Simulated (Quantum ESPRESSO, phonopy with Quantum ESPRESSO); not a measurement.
**LiBe (Pm-3m): linear response and finite displacements**

Do displaced supercells give the phonons of LiBe (Pm-3m) that linear response gives?

Calculated with Quantum ESPRESSO 7.5; DFT LDA, scalar-relativistic, plane waves, PseudoDojo norm-conserving pseudopotentials.

Most raw output is cut from this account.

## 1. Starting point

Symmetry: Pm-3m, No. 221, cubic system. Conventional cell: a = 2.811 Å, b = 2.811 Å, c = 2.811 Å, α = 90.00°, β = 90.00°, γ = 90.00°. Nearest to Li lie 8 Be at 2.43 Å. Nearest to Be lie 8 Li at 2.43 Å. Farther neighbours are not listed.

## 2. A first look

A cheap run with smearing and empty bands tells whether the crystal has a gap, which decides between fixed occupations and smearing later on.

Input file probe.in:

```
&control
   calculation = 'scf'
   prefix = 'x'
   outdir = './tmp'
   pseudo_dir = './pseudo'
   tprnfor = .true.
   tstress = .true.
   verbosity = 'high'
/
&system
   ibrav = 1
   celldm(1) = 5.31230926
   nat = 2
   ntyp = 2
   ecutwfc = 88.0
   occupations = 'smearing'
   smearing = 'gaussian'
   degauss = 0.01
/
&electrons
   conv_thr = 1.0d-07
   mixing_beta = 0.7
   electron_maxstep = 100
/
ATOMIC_SPECIES
 Li      6.9400  Li.upf
 Be      9.0122  Be.upf
ATOMIC_POSITIONS crystal
 Li     0.000000000   0.000000000   0.000000000
 Be     0.500000000   0.500000000   0.500000000
K_POINTS automatic
 6 6 6 0 0 0
```

Run with:

```console
$ OMP_NUM_THREADS=1 mpirun -n 4 pw.x -nk 4 -in probe.in > probe.out
```

Wall time 1.7 s (4 MPI ranks of Arm Neoverse N1, shared host).

Numbers from this step:

```
volume per atom   : 11.11 Å³
pressure          : -2.402 GPa
gap on the k-mesh : 0 eV
```

No gap opens on this mesh, so smearing is kept; the start stands at -2.4 GPa.

## 3. Relaxation

Frequencies change by per cents with a per cent of volume, so the structure is first brought to rest at this level of theory.

Input file relax.in:

```
&control
   calculation = 'vc-relax'
   prefix = 'x'
   outdir = './tmp'
   pseudo_dir = './pseudo'
   tprnfor = .true.
   tstress = .true.
   forc_conv_thr = 2.0d-05
   etot_conv_thr = 1.0d-07
   nstep = 40
/
&system
   ibrav = 1
   celldm(1) = 5.31230926
   nat = 2
   ntyp = 2
   ecutwfc = 88.0
   occupations = 'smearing'
   smearing = 'mv'
   degauss = 0.02
/
&electrons
   conv_thr = 1.0d-11
   mixing_beta = 0.7
   electron_maxstep = 100
/
&ions
/
&cell
   press_conv_thr = 0.1
/
ATOMIC_SPECIES
 Li      6.9400  Li.upf
 Be      9.0122  Be.upf
ATOMIC_POSITIONS crystal
 Li     0.000000000   0.000000000   0.000000000
 Be     0.500000000   0.500000000   0.500000000
K_POINTS automatic
 12 12 12 0 0 0
```

Run with:

```console
$ OMP_NUM_THREADS=1 mpirun -n 4 pw.x -nk 4 -in relax.in > relax.out
```

It took 21 s on 4 MPI ranks; 83 s of CPU time.

Relaxation path:

```tsv
step	energy less that of the first step (eV)	largest force (eV/Å)	pressure (GPa)	volume (Å³)
1	0.0000	0.0000	-2.73	22.22
2	-0.0047	0.0000	-2.10	21.91
3	-0.0092	0.0000	-1.08	21.45
4	-0.0107	0.0000	0.06	20.99
5	-0.0107	0.0000	0.00	21.01
6	-0.0107	0.0000	0.00	21.01
7	-0.0106	0.0000	-0.01	21.01
```

```tsv
conventional cell, symmetrised	before	after	change
a (Å)	2.811	2.759	-1.8 %
b (Å)	2.811	2.759	-1.8 %
c (Å)	2.811	2.759	-1.8 %
volume (Å³/atom)	11.11	10.51	-5.4 %
```

The relaxed structure:

```xyz
2
Lattice="2.7595 0.0000 0.0000 0.0000 2.7595 0.0000 0.0000 0.0000 2.7595" Properties=species:S:1:pos:R:3 pbc="T T T"
Li    0.0000    0.0000    0.0000
Be    1.3797    1.3797    1.3797
```

The last row of the table of steps is pw.x's closing run on a basis chosen anew for the final cell, so its energy can jump.

Read from the output:

| Quantity | Value |
| --- | --- |
| volume per atom | 10.51 Å³ |
| pressure | -0.015 GPa |

The volume changes by -5.4 % from the cell with which this run began.

## 4. Self-consistent run for the response

Perturbation theory inherits every error of the wavefunctions, so the threshold is set near the limit of the arithmetic. Smearing stays on, as the first look found no gap above 0.3 eV.

Input file scf.in:

```
&control
   calculation = 'scf'
   prefix = 'x'
   outdir = './tmp'
   pseudo_dir = './pseudo'
   tprnfor = .true.
   tstress = .true.
/
&system
   ibrav = 1
   celldm(1) = 5.21468059
   nat = 2
   ntyp = 2
   ecutwfc = 88.0
   occupations = 'smearing'
   smearing = 'mv'
   degauss = 0.02
/
&electrons
   conv_thr = 1.0d-12
   mixing_beta = 0.7
   electron_maxstep = 100
/
ATOMIC_SPECIES
 Li      6.9400  Li.upf
 Be      9.0122  Be.upf
ATOMIC_POSITIONS crystal
 Li     0.000000000   0.000000000   0.000000000
 Be     0.500000000   0.500000000   0.500000000
K_POINTS automatic
 12 12 12 0 0 0
```

Run with:

```console
$ OMP_NUM_THREADS=1 mpirun -n 4 pw.x -nk 4 -in scf.in > scf.out
```

The job ended after 4.7 s (4 MPI ranks).

The cell stands at -0.015 GPa, close enough for phonons.

## 5. Linear response on the mesh

Linear response treats each wavevector in the unit cell, with no supercell; the 2×2×2 mesh fixes the range of the force constants to be had.

Input file ph.in:

```
phonons
&inputph
   prefix = 'x'
   outdir = './tmp'
   fildyn = 'x.dyn'
   tr2_ph = 1.0d-18
   alpha_mix(1) = 0.4
   nmix_ph = 8
   ldisp = .true.
   nq1 = 2
   nq2 = 2
   nq3 = 2
/
```

Run with:

```console
$ OMP_NUM_THREADS=1 mpirun -n 4 ph.x -nk 4 -in ph.in > ph.out
```

The job ended after 3.9 min (4 MPI ranks).

Read from the output:

```
largest acoustic frequency at the zone centre before the sum rule  : -2.4 cm⁻¹
highest optical zone-centre mode (no LO-TO term)                   : 577.8 cm⁻¹
lowest optical zone-centre mode                                    : 577.8 cm⁻¹
lowest mode on the q mesh (acoustic ones at the zone centre apart) : -104.3 cm⁻¹
```

Frequencies (cm⁻¹) at each irreducible wavevector; negative means imaginary. Frequencies by wavevector:

```tsv
q (fractions)	star	mode 1	mode 2	mode 3	mode 4	mode 5	mode 6
0 0 0	1	-2.4	-2.4	-2.4	577.8	577.8	577.8
0 0 -0.5	3	129.4	404.9	404.9	443.2	443.2	456.5
0 -0.5 -0.5	3	-104.3	-104.3	411.5	442.7	554.1	554.1
-0.5 -0.5 -0.5	1	277.8	277.8	277.8	517	517	517
```

The acoustic modes at Γ come out as far as 2.4 cm⁻¹ from zero, where they should vanish, a small numerical error.

## 6. Fourier transform to real space

The dynamical matrices of the mesh are Fourier-transformed to force constants in real space.

Input file q2r.in:

```
&input
   fildyn = 'x.dyn'
   zasr = 'simple'
   flfrc = 'x.fc'
/
```

Run with:

```console
$ q2r.x < q2r.in > q2r.out
```

Wall time 0.48 s (1 thread).

## 7. Dispersion

From the force constants any wavevector is cheap; points of the mesh come back as solved, but for the sum rule and, in polar crystals, the LO-TO term at Γ; the rest is interpolation.

Input file matdyn.in:

```
&input
   asr = 'simple'
   flfrc = 'x.fc'
   flfrq = 'x.freq'
   flvec = 'x.modes'
   q_in_band_form = .true.
   q_in_cryst_coord = .true.
/
8
  0.0000000   0.0000000   0.0000000  12  ! GAMMA
  0.0000000   0.5000000   0.0000000  12  ! X
  0.5000000   0.5000000   0.0000000  12  ! M
  0.0000000   0.0000000   0.0000000  12  ! GAMMA
  0.5000000   0.5000000   0.5000000  12  ! R
  0.0000000   0.5000000   0.0000000   1  ! X
  0.5000000   0.5000000   0.5000000  12  ! R
  0.5000000   0.5000000   0.0000000   1  ! M
```

Run with:

```console
$ matdyn.x -in matdyn.in > matdyn.out
```

Run time: 0.48 s. Hardware: 1 thread.

This step gave:

```yaml
lowest_frequency_on_the_path: -104.2 cm⁻¹
```

Matdyn.x, sum rule simple. The phonon branches at the labelled points (cm⁻¹):

```tsv
point	branch 1	branch 2	branch 3	branch 4	branch 5	branch 6
Γ	0	0	0	578	578	578
halfway	94	234	234	520	540	540
X	129	405	405	443	443	456
halfway	-42	242	424	428	506	525
M	-104	-104	412	443	554	554
halfway	-82	306	307	458	511	557
Γ	0	0	0	578	578	578
halfway	211	211	316	472	528	528
R	278	278	278	517	517	517
halfway	105	268	352	466	509	538
X	129	405	405	443	443	456
jump to R	278	278	278	517	517	517
halfway	171	171	370	467	540	540
M	-104	-104	412	443	554	554
```

Lowest modes at the softest wavevector of the mesh; phase exp(i q.(R + tau)). The modes at q = (0.500, 0.000, 0.500) (shares of kinetic energy by element, %) (negative means imaginary):

```tsv
mode	frequency (cm⁻¹)	Li %	Be %
1	-104.3	22	78
2	-104.3	22	78
3	411.4	100	0
4	442.7	0	100
5	554.1	78	22
6	554.1	78	22
```

Displacements in mode 2 (-104.3 cm⁻¹), the largest set to 1, in the home cell:
```
Li1 -0.60  0.00  0.00
Be2  0.00  0.00 -1.00
```

Displacements in mode 5 (554.1 cm⁻¹), the largest set to 1, in the home cell:
```
Li1  0.00  0.00  1.00
Be2 -0.47  0.00  0.00
```

Force constants by pair (phonopy on the run's constants); pairs near half the supercell's span include their periodic images. Pair force constants, by row:

```tsv
atom	neighbour	distance (Å)	third of the trace (eV/Å²)	along the pair's line (eV/Å²)
Li1	itself	0	5.427	–
Li1	Be	2.39	-0.6016	-1.558
Li1	Li	2.759	-0.2965	-0.6365
Li1	Li	3.903	0.1302	0.2495
Li1	Li	4.78	-0.115	-0.115
Be2	itself	0	3.649	–
Be2	Li	2.39	-0.6016	-1.558
Be2	Be	2.759	0.3246	1.895
Be2	Be	3.903	0.0121	0.0398
Be2	Be	4.78	0.1543	0.1543
```

Mode patterns, pair constants, displacements and means over the zone were worked out by phonopy from the force constants of q2r.x.

The path dips to 104i cm⁻¹.

## 8. Sums over the zone

Sums over the zone need many more wavevectors than were solved, so the interpolation is sampled on a dense mesh.

Input file matdyn.in:

```
&input
   asr = 'simple'
   flfrc = 'x.fc'
   dos = .true.
   fldos = 'x.dos'
   nk1 = 16
   nk2 = 16
   nk3 = 16
   deltaE = 1.0
/
```

Run with:

```console
$ matdyn.x -in matdyn.in > matdyn.out
```

Run time: 11 s. Hardware: 1 thread.

Read from the output:

| Property | Result |
| --- | --- |
| share of modes beyond 3i cm⁻¹ on the dense interpolated mesh | 0.0402 |

The phonon density of states has structure finer than the step of the table below, so its rows give means over 20 cm⁻¹, whole bins alone (the curve runs from -104 to 576 cm⁻¹). Peaks (cm⁻¹: height): total 335.8: 0.0149, 459.8: 0.0314, 539.8: 0.0476; Be 71.8: 0.00621, 251.8: 0.00854, 335.8: 0.0124, 439.8: 0.00506, 463.8: 0.0038, 539.8: 0.0121; Li 415.8: 0.00484, 459.8: 0.0282, 539.8: 0.0355.

Tetrahedra. The phonon density of states by wavenumber; means over each step; values in 1/cm⁻¹/cell:

```tsv
wavenumber (cm⁻¹)	total	Be	Li
-80	0.00292	0.00223	6.9e-4
-60	0.00257	0.00193	6.4e-4
-40	0.00225	0.00168	5.8e-4
-20	0.00230	0.00170	6.0e-4
0	0.00272	0.00199	7.3e-4
20	0.00313	0.00228	8.4e-4
40	0.00410	0.00301	0.00109
60	0.00633	0.00490	0.00143
80	0.00671	0.00527	0.00144
100	0.00531	0.00423	0.00108
120	0.00445	0.00353	9.2e-4
140	0.00393	0.00298	9.5e-4
160	0.00408	0.00312	9.7e-4
180	0.00467	0.00357	0.00110
200	0.00530	0.00408	0.00123
220	0.00641	0.00498	0.00144
240	0.00848	0.00665	0.00183
260	0.00972	0.00764	0.00208
280	0.00829	0.00645	0.00184
300	0.00866	0.00700	0.00165
320	0.00960	0.00784	0.00176
340	0.0115	0.00928	0.00218
360	0.00792	0.00617	0.00175
380	0.00752	0.00584	0.00168
400	0.00660	0.00488	0.00172
420	0.00372	0.00171	0.00201
440	0.00873	0.00286	0.00587
460	0.0247	0.00316	0.0215
480	0.0170	0.00278	0.0143
500	0.0201	0.00448	0.0156
520	0.0255	0.00583	0.0197
540	0.0392	0.0101	0.0291
560	0.0133	0.00453	0.00878
```

## 9. Zone-centre analysis

A rigid shift of the crystal must cost nothing, but grids and finite bases break this; the acoustic sum rule is imposed before the matrix is diagonalised again.

Input file dynmat.in:

```
&input
   fildyn = 'x.dyn1'
   asr = 'simple'
   fileig = 'dynmat.eig'
/
```

Run with:

```console
$ dynmat.x -in dynmat.in > dynmat.out
```

Run time: 0.48 s. Hardware: 1 thread.

Unit eigenvectors of the mass-weighted matrix after the sum rule; no LO-TO term. Modes at Γ, with each element's share of the kinetic energy:

```tsv
mode	frequency (cm⁻¹)	symmetry	Li %	Be %
1	0.0	acoustic	44	56
2	0.0	acoustic	44	56
3	0.0	acoustic	44	56
4	577.8	T1u	56	44
5	577.8	T1u	56	44
6	577.8	T1u	56	44
```

Displacements in mode 5 (577.8 cm⁻¹), the largest set to 1:
```
Li1  0.00  0.00  1.00
Be2  0.00  0.00 -0.77
```

The rule moves no optical mode by more than 0.1 cm⁻¹.

## 10. Sum rules set otherwise: a sum rule for molecules or wires on a crystal

This rule also removes rotations, which suits molecules and not a crystal; it is tried to see the harm.

Input file dynmat.in:

```
&input
   fildyn = 'x.dyn1'
   asr = 'zero-dim'
   fileig = 'dynmat.eig'
/
```

Run with:

```console
$ dynmat.x -in dynmat.in > dynmat.out
```

Run time: 0.47 s. Hardware: 1 thread.

The program raised no error, yet the settings are not those of a careful run.

The fault: a sum rule for molecules or wires on a crystal; 2 optical modes are projected out to zero frequency, as if they were rotations.

For a crystal the rule has to be 'simple' or 'crystal'.

Zone-centre frequencies as printed; negative means imaginary. Modes:

```tsv
mode	frequency (cm⁻¹)
1	0
2	0
3	0
4	0
5	0
6	577.8
```

## 11. Sum rules set otherwise (asr no)

Without the rule the raw error of the acoustic modes shows.

Input file dynmat.in:

```
&input
   fildyn = 'x.dyn1'
   asr = 'no'
   fileig = 'dynmat.eig'
/
```

Run with:

```console
$ dynmat.x -in dynmat.in > dynmat.out
```

Wall time 0.46 s (1 thread).

Zone-centre frequencies as printed; negative means imaginary. Modes:

```tsv
mode	frequency (cm⁻¹)
1	-2.4
2	-2.4
3	-2.4
4	577.8
5	577.8
6	577.8
```

Against the first rule no mode moves by more than 2.5 cm⁻¹.

## 12. The dispersion under another sum rule (asr crystal)

The sum rule corrects the force constants themselves, so it can shift branches at any wavevector, low ones most.

Input file matdyn.in:

```
&input
   asr = 'crystal'
   flfrc = 'x.fc'
   flfrq = 'x.freq'
   flvec = 'x.modes'
   q_in_band_form = .true.
   q_in_cryst_coord = .true.
/
8
  0.0000000   0.0000000   0.0000000   8  ! GAMMA
  0.0000000   0.5000000   0.0000000   8  ! X
  0.5000000   0.5000000   0.0000000   8  ! M
  0.0000000   0.0000000   0.0000000   8  ! GAMMA
  0.5000000   0.5000000   0.5000000   8  ! R
  0.0000000   0.5000000   0.0000000   1  ! X
  0.5000000   0.5000000   0.5000000   8  ! R
  0.5000000   0.5000000   0.0000000   1  ! M
```

Run with:

```console
$ matdyn.x -in matdyn.in > matdyn.out
```

Elapsed: 0.47 s, on 1 thread.

This step gave:

```yaml
lowest_frequency_on_the_path: -104.3 cm⁻¹
```

At the labelled points the branches move by no more than 0.2 cm⁻¹.

## 13. A changed mass

Force constants don't depend on the masses, so an isotope effect costs no new response.

Input file matdyn.in:

```
&input
   asr = 'simple'
   flfrc = 'x.fc'
   flfrq = 'x.freq'
   flvec = 'x.modes'
   q_in_band_form = .true.
   q_in_cryst_coord = .true.
   amass(1) = 13.88
   amass(2) = 9.012
/
8
  0.0000000   0.0000000   0.0000000   8  ! GAMMA
  0.0000000   0.5000000   0.0000000   8  ! X
  0.5000000   0.5000000   0.0000000   8  ! M
  0.0000000   0.0000000   0.0000000   8  ! GAMMA
  0.5000000   0.5000000   0.5000000   8  ! R
  0.0000000   0.5000000   0.0000000   1  ! X
  0.5000000   0.5000000   0.5000000   8  ! R
  0.5000000   0.5000000   0.0000000   1  ! M
```

Run with:

```console
$ matdyn.x -in matdyn.in > matdyn.out
```

The job ended after 0.47 s (1 thread).

This step gave:

| Item | Value |
| --- | --- |
| lowest frequency on the path | -94.59 cm⁻¹ |

Matdyn.x, sum rule simple. The phonon branches at the labelled points (cm⁻¹):

```tsv
point	branch 1	branch 2	branch 3	branch 4	branch 5	branch 6
Γ	0	0	0	489	489	489
halfway	83	194	194	416	462	462
X	129	313	313	323	405	405
halfway	-39	214	302	384	421	424
M	-95	-95	291	432	432	443
halfway	-71	248	296	336	447	453
Γ	0	0	0	489	489	489
halfway	184	184	289	364	427	427
R	278	278	278	366	366	366
halfway	97	236	330	352	390	433
X	129	313	313	323	405	405
jump to R	278	278	278	366	366	366
halfway	159	159	330	370	411	411
M	-95	-95	291	432	432	443
```

The top of the path falls from 578 to 489 cm⁻¹, a ratio of 0.85; a mode of that atom alone would give 0.71.

## 14. Displaced cells

Forces on all atoms of a supercell with one atom moved give a row of the force constants; symmetry keeps the number of cells small.

phonopy's generate_displacements, with the cell and distance of the script printed below, gave the displaced supercells; each was written as a pw.x input.

Input file disp-001.in:

```
&control
   calculation = 'scf'
   prefix = 'x'
   outdir = './tmp'
   pseudo_dir = './pseudo'
   tprnfor = .true.
/
&system
   ibrav = 0
   nat = 16
   ntyp = 2
   ecutwfc = 88.0
   occupations = 'smearing'
   smearing = 'mv'
   degauss = 0.02
/
&electrons
   conv_thr = 1.0d-10
   mixing_beta = 0.7
   electron_maxstep = 100
/
ATOMIC_SPECIES
 Li      6.9400  Li.upf
 Be      9.0122  Be.upf
CELL_PARAMETERS angstrom
     5.518980257    0.000000000    0.000000000
     0.000000000    5.518980257    0.000000000
     0.000000000    0.000000000    5.518980257
ATOMIC_POSITIONS crystal
 Li     0.003623858   0.000000000   0.000000000
 Li     0.500000000   0.000000000   0.000000000
 Li     0.000000000   0.500000000   0.000000000
 Li     0.500000000   0.500000000   0.000000000
 Li     0.000000000   0.000000000   0.500000000
 Li     0.500000000   0.000000000   0.500000000
 Li     0.000000000   0.500000000   0.500000000
 Li     0.500000000   0.500000000   0.500000000
 Be     0.250000000   0.250000000   0.250000000
 Be     0.750000000   0.250000000   0.250000000
 Be     0.250000000   0.750000000   0.250000000
 Be     0.750000000   0.750000000   0.250000000
 Be     0.250000000   0.250000000   0.750000000
 Be     0.750000000   0.250000000   0.750000000
 Be     0.250000000   0.750000000   0.750000000
 Be     0.750000000   0.750000000   0.750000000
K_POINTS automatic
 6 6 6 0 0 0
```

Run with:

```console
$ OMP_NUM_THREADS=1 pw.x -in disp-001.in > disp-001.out
```

The job ended after 8.2 min (1 thread).

## 15. Displaced cells

disp-002.in, as its differences from disp-001.in of step 14:

```diff
@@ -29,3 +29,3 @@
 ATOMIC_POSITIONS crystal
- Li     0.003623858   0.000000000   0.000000000
+ Li     0.000000000   0.000000000   0.000000000
  Li     0.500000000   0.000000000   0.000000000
@@ -37,3 +37,3 @@
  Li     0.500000000   0.500000000   0.500000000
- Be     0.250000000   0.250000000   0.250000000
+ Be     0.253623858   0.250000000   0.250000000
  Be     0.750000000   0.250000000   0.250000000
```

Run with:

```console
$ OMP_NUM_THREADS=1 pw.x -in disp-002.in > disp-002.out
```

The job ended after 8.2 min (1 thread).

(Part 1 of 2 ends here.)

[Host names and launcher messages were left out of these logs when they were recorded.]

[Logs are printed without paths, hosts, clocks, repeated set-up lines and the standing remarks that a program may print on its own settings, such as how far it seeks lower states.]

[Hosts, paths, dates, database ids (printed as entryN), source tags and the programs' standing remarks are cut or masked in the printed files.]
